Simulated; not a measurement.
# A convergence test on GeS (Pnma): k mesh of the density

Aim: see how gap, energy and time of GeS (Pnma) follow the k mesh of the density.

Main program and level: unnamed code; DFT, PBE, plane waves, PAW.

## (1) The starting structure

The structure is orthorhombic, space group Pnma (No. 62). Conventional cell: a = 10.481 Å, b = 3.646 Å, c = 4.299 Å, α = 90.00°, β = 90.00°, γ = 90.00°. Nearest to Ge lie 3 S at 2.44 to 2.45 Å. Nearest to S lie 3 Ge at 2.44 to 2.45 Å. Farther neighbours and most contacts between anions are not listed.

The cell and positions come from the Crystallography Open Database and are kept as given unless a step says otherwise. The default PAW set here is soft_2. Its files were made with PBE.

## (2) k mesh of the density: 1×2×2

The input, input.yaml:

```yaml
crystal:
  lattice:
    - [10.481, 0.0, 0.0]
    - [0.0, 3.646, 0.0]
    - [0.0, 0.0, 4.299]
  atoms:
    - { symbol: Ge, position: [0.1221, 0.25, 0.1277] }
    - { symbol: Ge, position: [0.3779, 0.75, 0.6277] }
    - { symbol: Ge, position: [0.6221, 0.25, 0.3723] }
    - { symbol: Ge, position: [0.8779, 0.75, 0.8723] }
    - { symbol: S, position: [0.8495, 0.25, 0.5023] }
    - { symbol: S, position: [0.6505, 0.75, 0.0023] }
    - { symbol: S, position: [0.3495, 0.25, 0.9977] }
    - { symbol: S, position: [0.1505, 0.75, 0.4977] }
kpoints:
  mp_grid: { grid: [1, 2, 2] }
  band_path:
    path:
      - [0.0, 0.0, 0.0]
      - [0.5, 0.0, 0.0]
      - [0.5, 0.5, 0.0]
      - [0.0, 0.5, 0.0]
      - [0.0, 0.0, 0.5]
      - [0.5, 0.0, 0.5]
      - [0.5, 0.5, 0.5]
      - [0.0, 0.5, 0.5]
      - [0.0, 0.0, 0.3]
    npoints: 1
hamiltonian:
  xc: pbe
scf:
  occupations: { method: fixed }
  n_extra_bands: 6
output:
  eigenvalues: true
```

The run is started by

```console
dft run input.yaml --threads 3 --pin off --max-ram 92160MiB --backend cuda --events-out ev --progress --plain --runs-dir out --devices 1 --max-vram 13GiB
```

Numbers of over 12 decimals in the logs are rounded to 6 here.

The program printed:

```text
scf.n_extra_bands = 6 over 40 filled bands (N_el = 80.0): the run solves 46 bands
GPUs: using 1 of 1 available (devices: 1).
Engine: dft, x86_64-unknown-linux-gnu
Pseudopotentials: kind: paw
Pseudopotential: Ge, paw, valence charge 14, recommended cutoff 420 eV (normal), Ge.paw
Pseudopotential: S, paw, valence charge 6, recommended cutoff 420 eV (normal), S.paw
Functional definition: PBE
  parameter kappa = 0.804
  parameter beta = 0.066725
  exchange = pbe_x(kappa = kappa, mu = beta*pi^2/3)
  correlation = pbe_c(beta = beta)
concurrent solve slots: 2 of 3 are kept, ahead of what memory takes: no pass of the eigensolver takes more rounds on 2
device memory: the entry about to start is reckoned to put 2.1 GiB on a device that reports 58.6 GiB free (of which the cap on the GPU budget leaves the run 13.0 GiB)
GPU FFT provider: cuFFT
GPU libraries: cuBLAS 13.8.2, cuFFT 12.4.0, cuSOLVER 12.3.4
Crystal: 8 atoms, lattice volume = 164.281 Å³
Basis set: ecut = 420 eV, 3225 PW (Γ)
Bands: 46, of which v1, the nominal top of the filled ones, is band 40 counted from 1 (39 counted from 0)
Symmetry: 8 space group operations
Space group: Pnma (ITA 62), of the structure as read, at distance tolerance 5.5e-5 Å
k-points: 4
Non-local potential: Ge, projectors of the file, l = 0: 2, l = 1: 2, l = 2: 3, l = 3: 1
Non-local potential: S, projectors of the file, l = 0: 2, l = 1: 2, l = 2: 2
PAW form: soft (Blöchl's): semilocal exchange-correlation on the pseudo side does not see the compensation charge
PAW one-centre angular grid: Ge, 590 points (default); XC on 64 Gauss nodes
PAW one-centre angular grid: S, 110 points (default); XC on 64 Gauss nodes
Initial density: superposition of atomic densities (neutral atoms: chi_scale 0, normalization atom), corrected by the library's trained network
Initial wavefunctions: pseudopotential atomic-orbital guess
GPU buffer pool allocated for 54000 grid points (all kernels)
GPU transforms: local potential and band sums: pruned to the plane-wave sphere, on 72×25×30
Functional: x = pbe(κ = 0.804, μ = 0.219515), c = pbe(β = 0.066725)
SCF iter   1: F=—  HF=-20789.058238 eV  |F-HF|=—  |Δ(HF+E_count)|=         —  Δρ=4.96e-3  dr2=6.14e-2  ethr=1.77e-3  ⟨swp⟩=5.0  Hψ=605  notcnv=0  defer=11
preconditioner: auto → Resta (q_TF=auto, 2.420 Å⁻¹)  ε∞=3.1  [insulator: Δε(μ)=1.106 eV  Ē_g=17.730 eV  n_scr=44 (ndim 8)  ℏωp=25.9 eV  f_vac=0.000  ε∞_Penn≈3.1]
SCF iter   2: F=—  HF=-20789.042076 eV  |F-HF|=—  |Δ(HF+E_count)|=   1.62e-2  Δρ=2.17e-3  dr2=8.81e-3  ethr=7.68e-5  ⟨swp⟩=2.0  Hψ=263  notcnv=0  defer=16
SCF iter   3: F=—  HF=-20789.040837 eV  |F-HF|=—  |Δ(HF+E_count)|=   1.24e-3  Δρ=6.63e-4  dr2=7.89e-4  ethr=1.10e-5  ⟨swp⟩=2.0  Hψ=238  notcnv=0  defer=16
SCF iter   4: F=—  HF=-20789.040955 eV  |F-HF|=—  |Δ(HF+E_count)|=   1.18e-4  Δρ=1.78e-4  dr2=5.87e-5  ethr=9.87e-7  ⟨swp⟩=3.0  Hψ=341  notcnv=0  defer=16
SCF iter   5: F=—  HF=-20789.041052 eV  |F-HF|=—  |Δ(HF+E_count)|=   9.62e-5  Δρ=6.52e-5  dr2=5.20e-6  ethr=7.33e-8  ⟨swp⟩=2.0  Hψ=337  notcnv=0  defer=7
SCF iter   6: F=—  HF=-20789.041053 eV  |F-HF|=—  |Δ(HF+E_count)|=   1.91e-6  Δρ=2.19e-5  dr2=6.11e-7  ethr=6.50e-9  ⟨swp⟩=2.0  Hψ=337  notcnv=0  defer=7
SCF iter   7: F=-20789.041054 eV  HF=-20789.041054 eV  |F-HF|=3.61e-8  |Δ(HF+E_count)|=   8.32e-7  Δρ=4.20e-6  dr2=2.95e-8  ethr=1.25e-10  ⟨swp⟩=9.0  Hψ=592  notcnv=0
SCF 1 converged in 7 iterations: F = -20789.041054 eV  dr2 = 2.95e-8
[...]
device memory: the entry about to start is reckoned to put 2.2 GiB on a device that reports 62.8 GiB free (of which the cap on the GPU budget leaves the run 13.0 GiB)
NSCF: frozen V_eff on 9 k-points
SCF converged after 7 iterations
Free energy (F): -20789.041054 eV
Harris-Foulkes:  -20789.041054 eV  (|F-HF|=3.61e-8)
Internal energy: -20789.041054 eV  (E = F + TS)
E sigma→0 (E₀):  -20789.041054 eV
Fermi energy:    7.617678 eV
--- Per-component energies (eV) ---
  E_band       = -598.008468
  E_kinetic    = 868.053080
  E_local      = -10259.539887  (includes V_loc(G=0)·N_el)
  E_nonlocal   = 1772.810505
  E_hartree    = 4432.361254
  E_xc         = -690.343164
  E_vxc        = -606.773807  (∫ρ·V_xc dr)
  E_paw        = -10462.307649  (= ΣΔE_a)
  E_vpaw       = -1237.280605  (= ΣTr[D̂ρ^β])
  E_aug_tail   = 0.001344  (compensation charges beyond the density's cutoff)
  E_ewald      = -6450.076537
  E_smearing   = -0.000000  (= −TS)
  E_closure    = 0.000000  (closes the sum)
  Σ components = -20789.041054   (vs F -20789.041054, Δ=0.00e0)
--- Band table (eV) ---
  k-point 0: bands = [... 36 lower, 5.9908, 6.7365, 6.7741, 7.6177, 8.6875, 10.1863, 10.4104, 10.6705, ... 2 higher]
  k-point 1: bands = [... 36 lower, 6.6538, 6.6538, 7.4184, 7.4184, 9.3296, 9.3296, 10.1715, 10.1715, ... 2 higher]
  k-point 2: bands = [... 36 lower, 6.1295, 6.1295, 6.4883, 6.4883, 9.1268, 9.1268, 9.1803, 9.1803, ... 2 higher]
  k-point 3: bands = [... 36 lower, 5.4101, 5.4101, 6.2271, 6.2271, 10.7350, 10.7350, 10.9394, 10.9394, ... 2 higher]
```

Elapsed: 4.6 s, on 1 × NVIDIA H100 80GB HBM3 (shared by 6 runs) with 3 threads of AMD EPYC 7R13 (Zen 3), shared host; peak memory 0.92 GiB.

Reading the cycles: dr2 is the Hartree energy of the density residual (eV), the measure of convergence; HF is the Harris–Foulkes estimate of the energy, which meets the free energy F at convergence.

Numbers from this step:

| Quantity | Value |
| --- | --- |
| gap | 1.070 eV |
| valence top at | Γ |
| conduction bottom at | Γ |
| least direct gap | 1.070 eV |

The gap is direct, at Γ.

## (3) k mesh of the density: 2×4×4

Changes to input.yaml since step 2:

```diff
@@ -15,3 +15,3 @@
 kpoints:
-  mp_grid: { grid: [1, 2, 2] }
+  mp_grid: { grid: [2, 4, 4] }
   band_path:
```

The program printed:

```text
[...]
GPUs: using 1 of 1 available (devices: 1).
[...]
GPU FFT provider: cuFFT
GPU libraries: cuBLAS 13.8.2, cuFFT 12.4.0, cuSOLVER 12.3.4
Crystal: 8 atoms, lattice volume = 164.281 Å³
Basis set: ecut = 420 eV, 3225 PW (Γ)
Bands: 46, of which v1, the nominal top of the filled ones, is band 40 counted from 1 (39 counted from 0)
[... 1 set-up line as in the run before ...]
[...]
k-points: 18 of 32
[...]
--- Band table (eV; the first three rows and the last of 18) ---
  k-point 0: bands = [... 36 lower, 5.9035, 6.7165, 6.7253, 7.5660, 8.6927, 10.1448, 10.3521, 10.6213, ... 2 higher]
  k-point 1: bands = [... 36 lower, 5.9501, 6.5244, 7.3105, 7.4823, 9.0925, 9.4677, 10.0258, 10.3660, ... 2 higher]
  k-point 2: bands = [... 36 lower, 6.6146, 6.6146, 7.3829, 7.3829, 9.3024, 9.3024, 10.1717, 10.1717, ... 2 higher]
  k-point 17: bands = [... 36 lower, 6.1299, 6.1299, 6.1299, 6.1299, 10.4090, 10.4090, 10.4090, 10.4090, ... 2 higher]
[key lines of the parts left out:]
SCF converged after 6 iterations
Free energy (F): -20790.260888 eV
Fermi energy:    7.566037 eV
```

Elapsed: 3.9 s, on 1 × NVIDIA H100 80GB HBM3 (shared by 6 runs) with 3 threads; peak memory 0.91 GiB; 4.4 s of CPU time.

This step gave:

- gap: 1.123 eV
- valence top at: k = (0.000, 0.000, 0.300)
- conduction bottom at: Γ
- least direct gap: 1.127 eV

The gap is 1.123 eV, +0.053 eV from the run before at this level.

## (4) k mesh of the density: 2×6×6 (the default)

input.yaml, the sections that differ from step 3:

```yaml
kpoints:
  mp_grid: { grid: [2, 6, 6] }
  band_path:
    path:
      - [[0.0, 0.0, 0.0], [0.5, 0.0, 0.0], [0.5, 0.5, 0.0], [0.0, 0.5, 0.0], [0.0, 0.0, 0.0], [0.0, 0.0, 0.5], [0.5, 0.0, 0.5], [0.5, 0.5, 0.5], [0.0, 0.5, 0.5], [0.0, 0.0, 0.5]]
      - [[0.5, 0.0, 0.0], [0.5, 0.0, 0.5]]
      - [[0.0, 0.5, 0.0], [0.0, 0.5, 0.5]]
      - [[0.5, 0.5, 0.0], [0.5, 0.5, 0.5]]
    npoints: 10
scf:
  occupations: { method: fermi_dirac, width: 0.02 }
  n_extra_bands: 6
output:
  eigenvalues: true
  write_density: true
  write_potential: true
  elf: true
  volumetric_format: npy
# crystal, hamiltonian: as in step 3
```

The program printed:

```text
[...]
GPUs: using 1 of 1 available (devices: 1).
[...]
GPU FFT provider: cuFFT
GPU libraries: cuBLAS 13.8.2, cuFFT 12.4.0, cuSOLVER 12.3.4
Crystal: 8 atoms, lattice volume = 164.281 Å³
Basis set: ecut = 420 eV, 3225 PW (Γ)
Bands: 46, of which v1, the nominal top of the filled ones, is band 40 counted from 1 (39 counted from 0)
[... 1 set-up line as in the run before ...]
[...]
k-points: 32 of 72
[...]
--- Band table (eV; the first three rows and the last of 32) ---
  k-point 0: bands = [... 36 lower, 5.9018, 6.7191, 6.7272, 7.5678, 8.6943, 10.1432, 10.3491, 10.6185, ... 2 higher]
  k-point 1: bands = [... 36 lower, 5.9876, 6.2600, 7.1549, 7.4597, 8.8337, 9.9540, 10.3707, 10.4353, ... 2 higher]
  k-point 2: bands = [... 36 lower, 5.9744, 7.1021, 7.1693, 7.5414, 9.1554, 9.4744, 9.6899, 10.1499, ... 2 higher]
  k-point 31: bands = [... 36 lower, 6.1320, 6.1320, 6.1320, 6.1320, 10.4098, 10.4098, 10.4098, 10.4098, ... 2 higher]
[key lines of the parts left out:]
SCF converged after 6 iterations
Free energy (F): -20790.243896 eV
Fermi energy:    8.135246 eV
```

The job ended after 11 s (1 × NVIDIA H100 80GB HBM3 (shared by 6 runs) with 3 threads; peak memory 1 GiB).

This step gave:

```yaml
gap: 1.123 eV
valence_top_at: k = (0.000, 0.000, 0.300)
conduction_bottom_at: Γ
least_direct_gap: 1.126 eV
```

The gap is 1.123 eV, as in the run before at this level.

## (5) k mesh of the density: 4×10×8

input.yaml, the sections that differ from step 4:

```yaml
kpoints:
  mp_grid: { grid: [4, 10, 8] }
  band_path:
    path:
      - [0.0, 0.0, 0.0]
      - [0.5, 0.0, 0.0]
      - [0.5, 0.5, 0.0]
      - [0.0, 0.5, 0.0]
      - [0.0, 0.0, 0.5]
      - [0.5, 0.0, 0.5]
      - [0.5, 0.5, 0.5]
      - [0.0, 0.5, 0.5]
      - [0.0, 0.0, 0.3]
    npoints: 1
scf:
  occupations: { method: fixed }
  n_extra_bands: 6
output:
  eigenvalues: true
# crystal, hamiltonian: as in step 4
```

The program printed:

```text
[...]
GPUs: using 1 of 1 available (devices: 1).
[...]
GPU FFT provider: cuFFT
GPU libraries: cuBLAS 13.8.2, cuFFT 12.4.0, cuSOLVER 12.3.4
Crystal: 8 atoms, lattice volume = 164.281 Å³
Basis set: ecut = 420 eV, 3225 PW (Γ)
Bands: 46, of which v1, the nominal top of the filled ones, is band 40 counted from 1 (39 counted from 0)
[... 1 set-up line as in the run before ...]
[...]
k-points: 90 of 320
[...]
--- Band table (eV; the first three rows and the last of 90) ---
  k-point 0: bands = [... 36 lower, 5.8987, 6.7178, 6.7249, 7.5655, 8.6942, 10.1415, 10.3469, 10.6163, ... 2 higher]
  k-point 1: bands = [... 36 lower, 5.8827, 6.4365, 6.9822, 7.5105, 8.7568, 10.1938, 10.3153, 10.4399, ... 2 higher]
  k-point 2: bands = [... 36 lower, 5.9503, 6.5249, 7.3099, 7.4826, 9.0929, 9.4650, 10.0246, 10.3615, ... 2 higher]
  k-point 89: bands = [... 36 lower, 6.1303, 6.1303, 6.1303, 6.1303, 10.4086, 10.4086, 10.4086, 10.4086, ... 2 higher]
[key lines of the parts left out:]
SCF converged after 6 iterations
Free energy (F): -20790.264419 eV
Fermi energy:    7.565518 eV
```

Elapsed: 9.3 s, on 1 × NVIDIA H100 80GB HBM3 (shared by 6 runs) with 3 threads; peak memory 0.93 GiB.

Numbers from this step:

* gap: 1.125 eV
* valence top at: k = (0.000, 0.000, 0.300)
* conduction bottom at: Γ
* least direct gap: 1.129 eV

The gap is 1.125 eV, +0.002 eV from the run before at this level.

## (6) The series

Differences are against the last row; a negative gap means that bands overlap, and a run with a band path holds that path's time. Times are wall times on 1 × NVIDIA H100 80GB HBM3 (shared by 6 runs) with 3 threads of AMD EPYC 7R13 (Zen 3), shared host, good to a factor of about two.

| k mesh of the density | gap (eV) | direct gap (eV) | gap error (eV) | energy error (meV/atom) | irreducible k | time |
| --- | --- | --- | --- | --- | --- | --- |
| 1×2×2 | 1.070 | 1.070 | −0.055 | +152.9 | 4 | 4.6 s |
| 2×4×4 | 1.123 | 1.127 | −0.002 | +0.4 | 18 | 3.9 s |
| 2×6×6 | 1.123 | 1.126 | −0.002 | +2.6 | 32 | 11 s |
| 4×10×8 | 1.125 | 1.129 | +0.000 | +0.0 | 90 | 9.3 s |

## (7) What came out

| Quantity | Value |
| --- | --- |
| 1×2×2 | 1.070 eV |
| 2×4×4 | 1.123 eV |
| 2×6×6 | 1.123 eV |
| 4×10×8 | 1.125 eV |

What this shows: The gap holds to 0.02 eV from 2×4×4 on. At 1×2×2 the gap is off by −0.055 eV and the energy by +153 meV/atom. The gap is read over the mesh and added points near the edges, so meshes differ mainly through the density and, for a hybrid, the exchange operator.

[Paths, hosts, dates, memory and timing lines, banners, echoed tables and standing remarks are left out of the program output.]

[Logs are printed without paths, hosts, clocks, repeated set-up lines and the standing remarks that a program may print on its own settings, such as how far it seeks lower states.]

[Runs of the session that timed out or met a known fault of the program may be left out.]

[Cells called generated may have been cut or substituted from an entry of the Crystallography Open Database or the Materials Project.]

[Hosts, paths, dates, database ids (printed as entryN), source tags and the programs' standing remarks are cut or masked in the printed files.]
